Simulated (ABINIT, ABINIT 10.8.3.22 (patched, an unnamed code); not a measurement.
# LiF (Griceite): one start, several treatments of the self-energy

Wanted: the gap of LiF (Griceite) under several approximations, with cost.

Method: LDA and many-body steps on it, plane waves, in ABINIT 10.8.3.22 (patched build).

Most raw output is cut from this account.

## 1. Set-up

The structure is cubic, space group Fm-3m (No. 225). The conventional cell has a = 4.028 Å, b = 4.028 Å, c = 4.028 Å, α = 90.00°, β = 90.00°, γ = 90.00°. Nearest to Li lie 6 F at 2.01 Å. F has 6 Li at 2.01 Å nearest. Farther neighbours and most contacts between anions are not listed.

The cell and positions come from the Crystallography Open Database and are kept as given unless a step says otherwise.

## 2. Empty states on the mesh, 6×6×6 mesh, 57 bands

This step: ABINIT 10.8.3.22 (patched build); DFT, LDA, plane waves, norm-conserving pseudopotentials.

The sums over transitions need many empty states on a uniform mesh; this step solves for them.

File run.abi:

```
acell 3*1.0 Angstrom
rprim 
  0.000000000000 2.014000000000 2.014000000000
  2.014000000000 0.000000000000 2.014000000000
  2.014000000000 2.014000000000 -0.000000000000
ntypat 2
znucl 3 9
natom 2
typat 1 2
xred 
  0.000000000000 0.000000000000 0.000000000000
  0.500000000000 0.500000000000 0.500000000000
pp_dirpath "pseudos"
pseudos "Li.upf, F.upf"
ecut 36
ngkpt 6 6 6
nshiftk 1
shiftk 0 0 0
kptopt 1
chksymbreak 0
iscf -2
irdden 1
istwfk *1
nband 57
nbdbuf 4
tolwfr 1e-09
nstep 60
prtvol 0
indata_prefix "in"
outdata_prefix "out"
tmpdata_prefix "tmp"
```

Started as:

```sh
$ abinit run.abi > log
```

The job ended after 16 s (1 MPI rank of Arm Neoverse V1, shared host; peak memory 0.07 GiB).

This step gave:

- gap: 8.864 eV
- k of the valence top: 0, 0, 0
- k of the conduction bottom: 0, 0, 0
- least direct gap: 8.864 eV
- k points computed: 16
- lowest point of the top converged band, above the valence top: 100.4416 eV

On this mesh the gap is 8.864 eV.

The density comes from a self-consistent run that is not shown.

## 3. Screening, 6×6×6 mesh, 24 bands, screening to 141.5 eV

The RPA dielectric matrix is built and inverted for each q.

This step: RPA screening on LDA, plane waves, norm-conserving pseudopotentials.

run.abi, as its differences from that of step 2:

```diff
@@ -20,10 +20,11 @@
 chksymbreak 0
-iscf -2
-irdden 1
 istwfk *1
-nband 57
-nbdbuf 4
-tolwfr 1e-09
-nstep 60
-prtvol 0
+occopt 1
+irdwfk 1
+optdriver 3
+nband 24
+ecuteps 5.2
+inclvkb 2
+awtr 1
+symchi 1
 indata_prefix "in"
```

Started as:

```sh
$ abinit run.abi > log
```

It took 14 s on 1 MPI rank; peak memory 0.11 GiB.

Numbers from this step:

- ε∞ with local fields, on this mesh, along the program's q direction: 2.022
- the same without local fields: 2.114
- plasma frequency: 29.05 eV
- plane waves in the screening matrix: 59

Local fields lower ε∞ by 4 %.

## 4. G0W0, Godby-Needs plasmon pole

The self-energy is evaluated for the states that the input lists, and the levels follow from it, in one-shot runs by the linearised quasiparticle equation.

This step: G0W0 on LDA, plane waves, norm-conserving pseudopotentials.

run.abi, as its differences from that of step 3:

```diff
@@ -23,8 +23,15 @@
 irdwfk 1
-optdriver 3
+optdriver 4
 nband 24
+gwcalctyp 0
+ecutsigx 36
+symsigma 1
+nkptgw 1
+kptgw 
+  0.0000000000 0.0000000000 0.0000000000
+bdgw 
+  3 9
 ecuteps 5.2
-inclvkb 2
-awtr 1
-symchi 1
+irdscr 1
+ppmodel 1
 indata_prefix "in"
```

Started as:

```sh
$ abinit run.abi > log
```

Wall time 2.4 s (1 MPI rank); peak memory 0.13 GiB.

Numbers from this step:

| Property | Result |
| --- | --- |
| G0W0 gap on the points computed | 13.53 eV |
| starting gap on the mesh | 8.864 eV |
| k of the valence top | 0, 0, 0 |
| k of the conduction bottom | 0, 0, 0 |
| Z at the valence top | 0.827 |
| Z at the conduction bottom | 0.89 |
| least direct G0W0 gap on the computed points | 13.53 eV |

The gap on the mesh goes from 8.86 eV to 13.53 eV, a correction of +4.66 eV.

## 5. G0W0, Hybertsen-Louie plasmon pole

run.abi, as its differences from that of step 4:

```diff
@@ -35,3 +35,3 @@
 irdscr 1
-ppmodel 1
+ppmodel 2
 indata_prefix "in"
```

Started as:

```sh
$ abinit run.abi > log
```

Wall time 2.4 s (1 MPI rank); peak memory 0.13 GiB.

This step gave:

| Item | Value |
| --- | --- |
| G0W0 gap on the points computed | 14.10 eV |
| starting gap on the mesh | 8.864 eV |
| k of the valence top | 0, 0, 0 |
| k of the conduction bottom | 0, 0, 0 |
| Z at the valence top | 0.891 |
| Z at the conduction bottom | 0.923 |
| least direct G0W0 gap on the computed points | 14.10 eV |

Against G0W0 in ABINIT (6×6×6 mesh, 24 bands, screening to 141.5 eV, Godby-Needs plasmon pole), the gap moves by +0.572 eV.

## 6. G0W0, Engel-Farid plasmon pole

run.abi, as its differences from that of step 5:

```diff
@@ -35,3 +35,3 @@
 irdscr 1
-ppmodel 2
+ppmodel 4
 indata_prefix "in"
```

Started as:

```sh
$ abinit run.abi > log
```

Wall time 2.1 s (1 MPI rank); peak memory 0.13 GiB.

This step gave:

| Property | Result |
| --- | --- |
| G0W0 gap on the points computed | 13.56 eV |
| starting gap on the mesh | 8.864 eV |
| k of the valence top | 0, 0, 0 |
| k of the conduction bottom | 0, 0, 0 |
| least direct G0W0 gap on the computed points | 13.56 eV |

Against G0W0 in ABINIT (6×6×6 mesh, 24 bands, screening to 141.5 eV, Godby-Needs plasmon pole), the gap moves by +0.027 eV.

## 7. One-shot COHSEX

This step: one-shot COHSEX on LDA, plane waves, norm-conserving pseudopotentials.

run.abi, as its differences from that of step 6:

```diff
@@ -25,3 +25,3 @@
 nband 24
-gwcalctyp 0
+gwcalctyp 7
 ecutsigx 36
@@ -35,3 +35,2 @@
 irdscr 1
-ppmodel 4
 indata_prefix "in"
```

Started as:

```sh
$ abinit run.abi > log
```

The job ended after 1.8 s (1 MPI rank; peak memory 0.12 GiB).

This step gave:

```
quasiparticle gap on the points computed              : 15.26 eV
starting gap on the mesh                              : 8.864 eV
k of the valence top                                  : 0, 0, 0
k of the conduction bottom                            : 0, 0, 0
least direct quasiparticle gap on the computed points : 15.26 eV
```

Against G0W0 in ABINIT (6×6×6 mesh, 24 bands, screening to 141.5 eV, Godby-Needs plasmon pole), the gap moves by +1.727 eV.

## 8. One-shot Hartree-Fock

This step: one-shot Hartree-Fock on LDA, plane waves, norm-conserving pseudopotentials.

run.abi, as its differences from that of step 7:

```diff
@@ -24,4 +24,4 @@
 optdriver 4
-nband 24
-gwcalctyp 7
+nband 9
+gwcalctyp 5
 ecutsigx 36
@@ -33,4 +33,4 @@
   3 9
-ecuteps 5.2
-irdscr 1
+ixc_sigma 40
+fftgw 31
 indata_prefix "in"
```

Started as:

```sh
$ abinit run.abi > log
```

Wall time 1.8 s (1 MPI rank); peak memory 0.12 GiB.

This step gave:

```
quasiparticle gap on the points computed              : 22.19 eV
starting gap on the mesh                              : 8.864 eV
k of the valence top                                  : 0, 0, 0
k of the conduction bottom                            : 0, 0, 0
least direct quasiparticle gap on the computed points : 22.19 eV
```

Against G0W0 in ABINIT (6×6×6 mesh, 24 bands, screening to 141.5 eV, Godby-Needs plasmon pole), the gap moves by +8.665 eV.

## 9. Screening, 6×6×6 mesh, 24 bands, screening to 141.5 eV

This step: RPA screening on LDA, plane waves, norm-conserving pseudopotentials.

run.abi, as its differences from that of step 8:

```diff
@@ -23,14 +23,14 @@
 irdwfk 1
-optdriver 4
-nband 9
-gwcalctyp 5
-ecutsigx 36
-symsigma 1
-nkptgw 1
-kptgw 
-  0.0000000000 0.0000000000 0.0000000000
-bdgw 
-  3 9
-ixc_sigma 40
-fftgw 31
+optdriver 3
+nband 24
+ecuteps 5.2
+inclvkb 2
+awtr 1
+symchi 1
+gwcalctyp 2
+nfreqre 16
+freqremax 40 eV
+nfreqim 8
+spmeth 1
+nomegasf 120
 indata_prefix "in"
```

Started as:

```sh
$ abinit run.abi > log
```

Run time: 17 s. Hardware: 1 MPI rank; peak memory 0.12 GiB.

This step gave:

```yaml
eps_infinity_with_local_fields_on_this_mesh_along_the_program_s_q_direction: 2.023
the_same_without_local_fields: 2.115
plasma_frequency: 29.05 eV
plane_waves_in_the_screening_matrix: 59
```

## 10. G0W0, contour deformation

This step: G0W0 on LDA, plane waves, norm-conserving pseudopotentials.

run.abi, as its differences from that of step 9:

```diff
@@ -23,14 +23,14 @@
 irdwfk 1
-optdriver 3
+optdriver 4
 nband 24
+gwcalctyp 2
+ecutsigx 36
+symsigma 1
+nkptgw 1
+kptgw 
+  0.0000000000 0.0000000000 0.0000000000
+bdgw 
+  3 9
 ecuteps 5.2
-inclvkb 2
-awtr 1
-symchi 1
-gwcalctyp 2
-nfreqre 16
-freqremax 40 eV
-nfreqim 8
-spmeth 1
-nomegasf 120
+irdscr 1
 indata_prefix "in"
```

Started as:

```sh
$ abinit run.abi > log
```

Run time: 2.3 s. Hardware: 1 MPI rank; peak memory 0.14 GiB.

Numbers from this step:

| Quantity | Value |
| --- | --- |
| G0W0 gap on the points computed | 13.50 eV |
| starting gap on the mesh | 8.864 eV |
| k of the valence top | 0, 0, 0 |
| k of the conduction bottom | 0, 0, 0 |
| least direct G0W0 gap on the computed points | 13.50 eV |

Against G0W0 in ABINIT (6×6×6 mesh, 24 bands, screening to 141.5 eV, Godby-Needs plasmon pole), the gap moves by −0.024 eV.

## 11. The runs together

Times are wall times on 1 MPI rank of Arm Neoverse V1, shared host, good to a factor of about two. A run's time includes the screening step that it read.

```
                               run   mesh  bands  screening cutoff (eV)  DFT gap (eV)  gap on the mesh (eV)  direct (eV)  ε∞ used   time
    G0W0, Godby-Needs plasmon pole  6×6×6     24                  141.5         8.864                13.529       13.529     2.02   17 s
G0W0, Hybertsen-Louie plasmon pole  6×6×6     24                  141.5         8.864                14.101       14.101     2.02   17 s
    G0W0, Engel-Farid plasmon pole  6×6×6     24                  141.5         8.864                13.556       13.556     2.02   16 s
                   one-shot COHSEX  6×6×6     24                  141.5         8.864                15.256       15.256     2.02   16 s
             one-shot Hartree-Fock  6×6×6      -                      -         8.864                22.194       22.194        -  1.8 s
         G0W0, contour deformation  6×6×6     24                  141.5         8.864                13.505       13.505     2.02   20 s
```

## 12. What came out

```yaml
g0w0_godby_needs_plasmon_pole: 13.529 eV
g0w0_hybertsen_louie_plasmon_pole: 14.101 eV
g0w0_engel_farid_plasmon_pole: 13.556 eV
one_shot_cohsex: 15.256 eV
one_shot_hartree_fock: 22.194 eV
g0w0_contour_deformation: 13.505 eV
known_limits: not at the basis limit
```

In words: G0W0, Hybertsen-Louie plasmon pole: +0.572 eV against G0W0, Godby-Needs plasmon pole. G0W0, Engel-Farid plasmon pole: +0.027 eV against G0W0, Godby-Needs plasmon pole. One-shot COHSEX: +1.727 eV against G0W0, Godby-Needs plasmon pole. One-shot Hartree-Fock: +8.665 eV against G0W0, Godby-Needs plasmon pole. G0W0, contour deformation: −0.024 eV against G0W0, Godby-Needs plasmon pole. Bare exchange alone opens the gap to 22.19 eV; against G0W0, correlation takes back 8.67 eV. Static COHSEX lies above G0W0: it lacks the factor Z and overstates the Coulomb hole of the filled states. Bands and cutoff are finite, so the gap is not at the basis limit. The miss can reach some tenths of an eV and take either sign; the mesh is an error of its own. In the G0W0 runs levels were corrected at 1 k point alone, so a gap called «on the mesh» is the least over those, and an edge elsewhere would be missed.

[Paths, hosts, dates, memory and timing lines, banners, echoed tables and standing remarks are left out of the program output.]

[Logs are printed without paths, hosts, clocks, repeated set-up lines and the standing remarks that a program may print on its own settings, such as how far it seeks lower states.]

[Runs of the session that timed out or met a known fault of the program may be left out.]

[Hosts, paths, dates, database ids (printed as entryN), source tags and the programs' standing remarks are cut or masked in the printed files.]

[G0W0 gaps are taken among the corrected bands and points alone; a level outside them can change the order at an edge.]

[Where the unnamed code stands beside ABINIT at settings called matched, ABINIT's density can come from a denser mesh and the files from another edition; pairs whose starting gaps differed by over 0.03 eV were left out, so agreement reads better than it is.]
